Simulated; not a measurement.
**Vibrations at H_i in YPO4 (I4_1/amd)**

Which modes are local to H_i in YPO4 (I4_1/amd), and how do they shift with mass?

Method: plane-wave PAW DFT, LDA; finite-displacement force constants among the atoms nearest to a defect, the others at rest.

## Step 1: Starting point

The cell holds 193 atoms: 32 Y, 32 P, 128 O and 1 H. Cell: a = 13.624 Å, b = 13.624 Å, c = 11.923 Å, α = 90.0°, β = 90.0°, γ = 90.0°. It derives from YPO4 (space group I4_1/amd). Nearest the centre at fractional (0.598, 0.375, 0.562): H193 at 0.81 Å, O181 at 1.56 Å, O137 at 1.65 Å, O115 at 1.91 Å, O129 at 1.92 Å, Y123 at 2.32 Å, Y169 at 2.38 Å, P128 at 2.79 Å. The cell carries charge +1.

The cell's shortest repeat is 11.9 Å.

## Step 2: Vibrational modes, charge +1

Displacing only the atoms next to the defect is far cheaper than the whole cell and serves for modes that stay there; each atom costs up to six self-consistent solves.

The 6 atoms nearest to the defect's light atom are displaced in turn, the others stay at rest.

phon.qp1/input.yaml reads:

```yaml
crystal:
  lattice:
    - [13.62400644, 0.0, 0.0]
    - [0.0, 13.62400644, 0.0]
    - [0.0, 0.0, 11.92264043]
  atoms:
    - { symbol: "Y", position: [-0.00047768932, -5.483815e-05, 0.00020350196] }
    - { symbol: "Y", position: [0.25034088192, 0.25008052444, 0.2500878361] }
    - { symbol: "Y", position: [0.00082108957, 0.2496405305, 0.12518312426] }
    - { symbol: "Y", position: [0.24917526732, 0.00019108122, 0.37502440117] }
    - { symbol: P, position: [6.833219e-05, 0.24969297977, 0.37518722549] }
    - { symbol: P, position: [0.24944119353, 0.00032529273, 0.12509291623] }
    - { symbol: P, position: [-0.0008811714, 1.549145e-05, 0.25025532412] }
    - { symbol: P, position: [0.25049092802, 0.2504671709, 0.00016913072] }
    - { symbol: O, position: [-0.00045376482, 0.41177363682, 0.16911327542] }
    - { symbol: O, position: [0.24963418017, 0.16238688875, 0.41968356398] }
    - { symbol: O, position: [0.08831348874, 0.25099543921, 0.29495179392] }
    - { symbol: O, position: [0.33759855839, 0.00065191997, 0.04458056602] }
    - { symbol: O, position: [0.16128121499, -2.953188e-05, 0.04461307561] }
    - { symbol: O, position: [0.41269280057, 0.25004798884, 0.29557087873] }
    - { symbol: O, position: [-0.00019085141, 0.0880533251, 0.16962139862] }
    - { symbol: O, position: [0.25061103955, 0.3388203643, 0.41958986662] }
    - { symbol: O, position: [0.16237822279, 0.25097686262, 0.08070217745] }
    - { symbol: O, position: [0.41139674704, 0.00146738944, 0.33072916588] }
    - { symbol: O, position: [-0.00164894352, 0.3381306942, 0.45554071958] }
    - { symbol: O, position: [0.24918296701, 0.08849221199, 0.20562648583] }
    - { symbol: O, position: [0.00083670695, 0.16191406728, 0.45610287781] }
    - { symbol: O, position: [0.25061257363, 0.41211390131, 0.20521916903] }
    - { symbol: O, position: [0.08723882887, -0.00048367927, 0.33076517996] }
    - { symbol: O, position: [0.33871171876, 0.25014930004, 0.08067496093] }
    - { symbol: "Y", position: [-0.00045913112, -0.00011182262, 0.5001246149] }
    - { symbol: "Y", position: [0.24985762904, 0.24997895689, 0.75059824617] }
    - { symbol: "Y", position: [0.00102397019, 0.24978545217, 0.62539595794] }
    - { symbol: "Y", position: [0.24925515997, 0.00026403956, 0.87516193315] }
    - { symbol: P, position: [0.00037422427, 0.25001121769, 0.87545767376] }
    - { symbol: P, position: [0.24937394645, 0.0004059008, 0.62509008133] }
    - { symbol: P, position: [-0.00092180483, 0.00027708217, 0.75013145622] }
    - { symbol: P, position: [0.24979456345, 0.25056487957, 0.49987567569] }
    - { symbol: O, position: [-0.00268656748, 0.41242653064, 0.66931368261] }
    - { symbol: O, position: [0.24997326242, 0.16230789244, 0.91973854055] }
    - { symbol: O, position: [0.08827951973, 0.25085851459, 0.79463319479] }
    - { symbol: O, position: [0.33756174921, 0.00096710946, 0.54458794215] }
    - { symbol: O, position: [0.16124148172, -3.787132e-05, 0.54460417621] }
    - { symbol: O, position: [0.41228194882, 0.25004790252, 0.79483460697] }
    - { symbol: O, position: [-0.00024111, 0.08832948666, 0.6694589823] }
    - { symbol: O, position: [0.25093672213, 0.33859146821, 0.9195492962] }
    - { symbol: O, position: [0.16189879887, 0.25122558697, 0.58062366418] }
    - { symbol: O, position: [0.41141266123, 0.00130048799, 0.83046661596] }
    - { symbol: O, position: [-0.00071306919, 0.33844686185, 0.95540188781] }
    - { symbol: O, position: [0.24907870184, 0.08859574867, 0.70557522329] }
    - { symbol: O, position: [0.00102302426, 0.16202183601, 0.95596886213] }
    - { symbol: O, position: [0.25033501061, 0.41204441427, 0.70536385162] }
    - { symbol: O, position: [0.08721323754, -0.00036504014, 0.83055113461] }
    - { symbol: O, position: [0.3379591524, 0.25018879827, 0.58063020594] }
    - { symbol: "Y", position: [0.00107772278, 0.50034592772, -0.00049437112] }
    - { symbol: "Y", position: [0.24898442152, 0.75050952191, 0.24985360724] }
    - { symbol: "Y", position: [-0.0006597691, 0.75035558212, 0.12473515931] }
    - { symbol: "Y", position: [0.24892855255, 0.50041415174, 0.37375112771] }
    - { symbol: P, position: [-0.00120346283, 0.74968410421, 0.37485035641] }
    - { symbol: P, position: [0.25036145918, 0.50020987598, 0.12467064885] }
    - { symbol: P, position: [0.00028365237, 0.50008373155, 0.24897027564] }
    - { symbol: P, position: [0.24930208286, 0.75020105896, -7.630897e-05] }
    - { symbol: O, position: [-0.00156007289, 0.91178261043, 0.16988270232] }
    - { symbol: O, position: [0.24874409674, 0.66180712992, 0.41937003714] }
    - { symbol: O, position: [0.0868976746, 0.7504567104, 0.29439413355] }
    - { symbol: O, position: [0.33875995823, 0.50062031984, 0.04442104169] }
    - { symbol: O, position: [0.16240612517, 0.49967328722, 0.04389827575] }
    - { symbol: O, position: [0.41114576598, 0.74938885356, 0.29464180586] }
    - { symbol: O, position: [0.00059172432, 0.58815183347, 0.16876669816] }
    - { symbol: O, position: [0.24967983818, 0.83820936558, 0.41949413353] }
    - { symbol: O, position: [0.16112388113, 0.75055070883, 0.08038524546] }
    - { symbol: O, position: [0.41157433993, 0.50106474414, 0.3295359046] }
    - { symbol: O, position: [-0.00223749749, 0.83785656524, 0.45531770177] }
    - { symbol: O, position: [0.24954656028, 0.58837074638, 0.20506337234] }
    - { symbol: O, position: [-0.00032835995, 0.66153482253, 0.45543836354] }
    - { symbol: O, position: [0.24978128061, 0.91220638911, 0.20564712356] }
    - { symbol: O, position: [0.088042525, 0.49963074366, 0.329977865] }
    - { symbol: O, position: [0.33744684092, 0.74976578259, 0.08046907621] }
    - { symbol: "Y", position: [0.00180351102, 0.50016495048, 0.49911041947] }
    - { symbol: "Y", position: [0.24892316766, 0.75066077424, 0.75008065198] }
    - { symbol: "Y", position: [-0.00068814444, 0.75044692267, 0.62477475121] }
    - { symbol: "Y", position: [0.25034638959, 0.50042884904, 0.87490773304] }
    - { symbol: P, position: [-0.001031338, 0.75002814305, 0.87477870046] }
    - { symbol: P, position: [0.24861507094, 0.5002371569, 0.62541547949] }
    - { symbol: P, position: [-0.00021756034, 0.50077740896, 0.7496916809] }
    - { symbol: P, position: [0.2491070225, 0.7500437977, 0.49987212344] }
    - { symbol: O, position: [-0.00180687655, 0.91206332847, 0.6696617961] }
    - { symbol: O, position: [0.24903999133, 0.66203382491, 0.91936297569] }
    - { symbol: O, position: [0.08700835281, 0.75055493527, 0.79416627678] }
    - { symbol: O, position: [0.33645876065, 0.50115347628, 0.54406023384] }
    - { symbol: O, position: [0.16105764888, 0.49929590862, 0.54438286774] }
    - { symbol: O, position: [0.41127813148, 0.74890554916, 0.79440882875] }
    - { symbol: O, position: [0.00016137912, 0.58833450412, 0.6683907063] }
    - { symbol: O, position: [0.24967907008, 0.83833184211, 0.91941234052] }
    - { symbol: O, position: [0.16098387586, 0.75046438756, 0.58037301097] }
    - { symbol: O, position: [0.41289463604, 0.50174686308, 0.82932684225] }
    - { symbol: O, position: [-0.00184510162, 0.83826547923, 0.95509059705] }
    - { symbol: O, position: [0.248716946, 0.5884254711, 0.70531651967] }
    - { symbol: O, position: [-0.00012321281, 0.66201703956, 0.9554511407] }
    - { symbol: O, position: [0.2498745542, 0.9122492322, 0.70554005106] }
    - { symbol: O, position: [0.08816704699, 0.49934936458, 0.82959735433] }
    - { symbol: O, position: [0.33729648145, 0.74927398333, 0.58042290533] }
    - { symbol: "Y", position: [0.49919052899, 0.00019266809, 0.00016576235] }
    - { symbol: "Y", position: [0.75059825901, 0.24863107005, 0.24914882639] }
    - { symbol: "Y", position: [0.50013586147, 0.25018421042, 0.1252766533] }
    - { symbol: "Y", position: [0.74912611392, -0.00110612174, 0.3754606317] }
    - { symbol: P, position: [0.50096945016, 0.25145223539, 0.37555623496] }
    - { symbol: P, position: [0.74937767164, -0.00046353614, 0.12551195063] }
    - { symbol: P, position: [0.49948576867, 0.00052477725, 0.2501388156] }
    - { symbol: P, position: [0.75018312943, 0.24949524001, 0.00093169903] }
    - { symbol: O, position: [0.50132757129, 0.41228124305, 0.17027820389] }
    - { symbol: O, position: [0.74317404335, 0.1630551617, 0.42349303009] }
    - { symbol: O, position: [0.58922037857, 0.25296641863, 0.29535533346] }
    - { symbol: O, position: [0.83742973581, -5.735616e-05, 0.04505449976] }
    - { symbol: O, position: [0.66125099317, -0.00036455181, 0.04509720307] }
    - { symbol: O, position: [0.91195218141, 0.24777385184, 0.29457764732] }
    - { symbol: O, position: [0.5003610705, 0.08874655879, 0.16971572225] }
    - { symbol: O, position: [0.75950609189, 0.33941990184, 0.41609422395] }
    - { symbol: O, position: [0.66212153911, 0.24977383838, 0.08129083731] }
    - { symbol: O, position: [0.91087882866, 0.00078493634, 0.33083367007] }
    - { symbol: O, position: [0.4997808935, 0.33996311812, 0.45616829718] }
    - { symbol: O, position: [0.74924862904, 0.08747029322, 0.20665122723] }
    - { symbol: O, position: [0.50299747207, 0.16364428979, 0.4568208846] }
    - { symbol: O, position: [0.75026822088, 0.41155679055, 0.20455280451] }
    - { symbol: O, position: [0.58760953012, -0.00014218218, 0.33075465733] }
    - { symbol: O, position: [0.83843169377, 0.24912033702, 0.08099455317] }
    - { symbol: "Y", position: [0.49890655811, 0.00019812294, 0.49978411551] }
    - { symbol: "Y", position: [0.75155224228, 0.24759173367, 0.75293574681] }
    - { symbol: "Y", position: [0.49736081518, 0.24924046231, 0.62571061841] }
    - { symbol: "Y", position: [0.74928088545, -0.00049303795, 0.87573149162] }
    - { symbol: P, position: [0.50080219822, 0.25036531286, 0.87495840687] }
    - { symbol: P, position: [0.74873179, -0.00023685494, 0.62460586832] }
    - { symbol: P, position: [0.49961870815, 0.00023545453, 0.75027683673] }
    - { symbol: P, position: [0.75264747127, 0.25314785723, 0.49874040279] }
    - { symbol: O, position: [0.49867379259, 0.41165699101, 0.66808000347] }
    - { symbol: O, position: [0.74975941239, 0.16137847599, 0.9202630721] }
    - { symbol: O, position: [0.5886007036, 0.25106660782, 0.79328615619] }
    - { symbol: O, position: [0.83698017771, 0.00102739575, 0.54446308243] }
    - { symbol: O, position: [0.66074887398, -0.0023271059, 0.54413231429] }
    - { symbol: O, position: [0.91216344611, 0.24885303036, 0.79491529249] }
    - { symbol: O, position: [0.50096678321, 0.08846531177, 0.66953180579] }
    - { symbol: O, position: [0.75034341229, 0.33761691702, 0.92037381179] }
    - { symbol: O, position: [0.66315251028, 0.2734687497, 0.57778551589] }
    - { symbol: O, position: [0.91073727469, 0.00137911082, 0.83046595674] }
    - { symbol: O, position: [0.50069743993, 0.33855549918, 0.9553666484] }
    - { symbol: O, position: [0.74601059388, 0.08886335945, 0.70395901319] }
    - { symbol: O, position: [0.50159151747, 0.16227497838, 0.95525510701] }
    - { symbol: O, position: [0.7653120242, 0.40973945417, 0.71126570991] }
    - { symbol: O, position: [0.58775972829, -0.00061218623, 0.830718509] }
    - { symbol: O, position: [0.83797931766, 0.24685963376, 0.58161133791] }
    - { symbol: "Y", position: [0.49992437306, 0.5002330367, -7.086822e-05] }
    - { symbol: "Y", position: [0.74893869001, 0.74996232133, 0.24968015747] }
    - { symbol: "Y", position: [0.49898124347, 0.75054298556, 0.12495476345] }
    - { symbol: "Y", position: [0.75209706994, 0.50002588315, 0.36967096083] }
    - { symbol: P, position: [0.499300359, 0.75053297153, 0.37486695855] }
    - { symbol: P, position: [0.75016210921, 0.49971445695, 0.12418672007] }
    - { symbol: P, position: [0.50099352925, 0.50044608485, 0.25043612539] }
    - { symbol: P, position: [0.74919735294, 0.74957628218, -0.00022792504] }
    - { symbol: O, position: [0.49885989722, 0.91232064162, 0.16974813942] }
    - { symbol: O, position: [0.74437320447, 0.65873895522, 0.42213035198] }
    - { symbol: O, position: [0.58749705459, 0.75090306464, 0.29455215405] }
    - { symbol: O, position: [0.83846207072, 0.50024581639, 0.04432671737] }
    - { symbol: O, position: [0.66204620412, 0.49965121641, 0.04401111862] }
    - { symbol: O, position: [0.91037878771, 0.74815826607, 0.29462774689] }
    - { symbol: O, position: [0.50228455931, 0.58843301813, 0.17011975781] }
    - { symbol: O, position: [0.75030492974, 0.83598131779, 0.41928732364] }
    - { symbol: O, position: [0.66109083122, 0.74945002318, 0.08019262979] }
    - { symbol: O, position: [0.91210040729, 0.50077952777, 0.32975143301] }
    - { symbol: O, position: [0.49868242237, 0.83839398489, 0.45559471371] }
    - { symbol: O, position: [0.74972784103, 0.58771100307, 0.20495733206] }
    - { symbol: O, position: [0.50030964795, 0.66218744266, 0.45565328855] }
    - { symbol: O, position: [0.74945233655, 0.91132275966, 0.20601066038] }
    - { symbol: O, position: [0.58804305938, 0.49997136927, 0.333568555] }
    - { symbol: O, position: [0.83722025603, 0.74895047917, 0.08020924931] }
    - { symbol: "Y", position: [0.49263499436, 0.50200507794, 0.49877151913] }
    - { symbol: "Y", position: [0.7489380814, 0.75131968977, 0.75006519661] }
    - { symbol: "Y", position: [0.49861465818, 0.75107726018, 0.6253960209] }
    - { symbol: "Y", position: [0.75057702907, 0.50000329549, 0.87808728364] }
    - { symbol: P, position: [0.49934666484, 0.74987842914, 0.87506315908] }
    - { symbol: P, position: [0.7583031904, 0.4952963398, 0.63045741578] }
    - { symbol: P, position: [0.50098923504, 0.49963514304, 0.74920686998] }
    - { symbol: P, position: [0.74818525014, 0.74861165831, 0.50067434918] }
    - { symbol: O, position: [0.49874879378, 0.91228952429, 0.66957618156] }
    - { symbol: O, position: [0.74896082086, 0.66164866535, 0.91840827912] }
    - { symbol: O, position: [0.58749353264, 0.75039238119, 0.79445550721] }
    - { symbol: O, position: [0.83728923109, 0.50331337039, 0.54185216564] }
    - { symbol: O, position: [0.66302525021, 0.46863742543, 0.55294419067] }
    - { symbol: O, position: [0.91065864105, 0.74898891939, 0.79423368119] }
    - { symbol: O, position: [0.50383400449, 0.58729065244, 0.66752876815] }
    - { symbol: O, position: [0.74937117726, 0.83782328989, 0.9194122796] }
    - { symbol: O, position: [0.66039623372, 0.75128730732, 0.58146930123] }
    - { symbol: O, position: [0.91172517557, 0.50361250521, 0.83051147728] }
    - { symbol: O, position: [0.49878313699, 0.83807887849, 0.95539867111] }
    - { symbol: O, position: [0.74212547648, 0.58615738251, 0.7003595686] }
    - { symbol: O, position: [0.50029721417, 0.66161299357, 0.95545215961] }
    - { symbol: O, position: [0.750414986, 0.91228482817, 0.70598062129] }
    - { symbol: O, position: [0.58962457398, 0.49710310569, 0.82894046394] }
    - { symbol: O, position: [0.83655810518, 0.74687772308, 0.58073940526] }
    - { symbol: H, position: [0.65476318621, 0.39277075111, 0.56076898915] }
  host:
    repeats: [2, 2, 2]
    atoms:
      - { symbol: "Y", position: [0.0, 0.0, 0.0] }
      - { symbol: "Y", position: [0.5, 0.5, 0.5] }
      # ... 22 more atoms of the perfect host
total_charge: 1
basis:
  ecutwfc: 420
  xc_grid: 2
hamiltonian:
  xc: lda
kpoints:
  mp_grid: { grid: [1, 1, 1] }
scf:
  occupations: { method: fermi_dirac, width: 0.01 }
  max_iter: 100
output: {}
checkpoint:
  read: "../qp1.relax_smeared.run"
  write: "../phon.qp1.run"
  compress: false
  write_wavefunctions: false
  write_every: 100000
phonons:
  supercell: [1, 1, 1]
  displaced_sites: [111, 136, 141, 173, 180, 192]
```

Run with:

```
> dft run input.yaml --threads 4 --pin off --max-ram 15073MiB --backend cpu --events-out ev --progress --plain --runs-dir out
```

Numbers of over 12 decimals in the logs are rounded to 6 here.

Log:

```text
[... repeated set-up lines and file paths are left out, and long positions are rounded to six places ...]
Engine: dft, aarch64-unknown-linux-gnu
Pseudopotentials: kind: paw
Pseudopotential: Y, paw, valence charge 11, recommended cutoff 420 eV (normal), Y.paw
Pseudopotential: P, paw, valence charge 5, recommended cutoff 420 eV (normal), P.paw
Pseudopotential: O, paw, valence charge 6, recommended cutoff 420 eV (normal), O.paw
[...]
unstable modes among the named sites: 0
  frequencies as built, with no sum rule (cm⁻¹): 229.29 273.60 335.67 340.02 367.11 394.24 427.13 463.20 480.92 580.07 787.52 798.67 842.59 900.17 964.27 1101.00 1304.36 2543.24
  zero-point energy: 0.814146 eV/cell   skipped modes (ω ≤ 0): 0
  not written: the harmonic force-constant file, the file of eigenvectors (these modes' are written with the force constants), the density of states and the dispersion, which are of every site
[key lines of the parts left out:]
SCF converged after 4 iterations
Free energy (F): -214469.185926 eV
Fermi energy:    9.822083 eV
```

Elapsed: 40 min, on 4 threads of Arm Neoverse V1, shared host; peak memory 4.5 GiB; 2.6 h of CPU time.

Frequencies (cm⁻¹): 229, 274, 336, 340, 367, 394, 427, 463, 481, 580, 788, 799, 843, 900, 964, 1101, 1304, 2543.

The highest modes, neighbours within 0.3 cm⁻¹ together, with the atoms that hold the largest share of the mass-weighted motion:

```
mode (cm⁻¹)  modes     mostly on  share
       2543      1          H193   0.93
       1304      1          H193   0.90
       1101      1          O142   0.63
        964      1          H193   0.84
        900      1          O112   0.88
        843      1          P174   0.75
        799      1  P174 and 3 O   0.93
        788      1     3 O atoms   0.71
        580      1  P174 and 2 O   0.94
        481      1     4 O atoms   0.78
        463      1     3 O atoms   0.95
        427      1     4 O atoms   0.93
```

Displacements in the mode at 2543 cm⁻¹, the longest set to 1:

```
atom      x      y      z
H193  -0.18  -0.98   0.05
O181   0.01   0.06  -0.01
```

The same force constants with one atom's mass changed (harmonic; one of equivalent atoms and modes; a selection: the three modes with most weight on each atom were tried, and rows pass where the shift fits the atom's share). 0.113 u is the muon, whose zero-point motion makes the harmonic value poor.

```
atom  mass (u)  new mass (u)  mode (cm⁻¹)  with the new mass (cm⁻¹)  old over new
H193     1.008         0.113         2543                      7359         0.346
H193     1.008         0.113         1304                      3769         0.346
H193     1.008         2.014         2543                      1860         1.367
H193     1.008         2.014         1304                       957         1.362
H193     1.008         3.016         2543                      1570         1.620
H193     1.008         3.016          964                       581         1.660
O137    15.999        17.999          427                       412         1.038
O181    15.999        17.999          394                       388         1.015
O181    15.999        17.999          367                       354         1.038
O137    15.999        17.999          274                       265         1.032
```

## Step 3: Summary of results

```json
{
 "atoms displaced": "6",
 "highest modes": "2543, 1304, 1101, 964 cm⁻¹",
 "highest mode lies on": "H193, share 0.93"
}
```

In words: The highest mode among the displaced atoms lies at 2543 cm⁻¹, with a share of 0.93 on H193. More than 3 % above the host's highest zone-centre mode (1186 cm⁻¹, from a linear-response run of the host's unit cell, which may be at another functional or a lower cutoff, so it is good to some per cent) lie 2543 cm⁻¹ (H193), 1304 cm⁻¹ (H193). A mode above the host's spectrum can't spread into the crystal, and holding atoms can only lower the highest mode, so that one is local unless the host has higher modes off the zone centre. In the relaxed cell the nearest neighbours of H193 are O181 at 1.04 Å, O137 at 1.64 Å and P174 at 2.15 Å. Deuterium moves the 2543 cm⁻¹ mode to 1860 cm⁻¹, a ratio of 1.367 against √2 = 1.414 for a hydrogen on a fixed wall. These values are harmonic: anharmonicity lowers a free stretch of hydrogen by some per cent, and for hydrogen in a short hydrogen bond or a bridge it is much larger. Limits: harmonic modes at zero temperature, the far atoms held, one cell of 193 atoms sampled at the zone centre, and LDA's own bond lengths, which move frequencies by a few per cent.

[Logs are printed without paths, hosts, clocks, repeated set-up lines and the standing remarks that a program may print on its own settings, such as how far it seeks lower states.]

[Hosts, paths, dates, database ids (printed as entryN), source tags and the programs' standing remarks are cut or masked in the printed files.]

[For some hosts the program warned that the k-mesh of the response run may be too coarse for force constants and the static dielectric constant; such warnings are not shown here.]
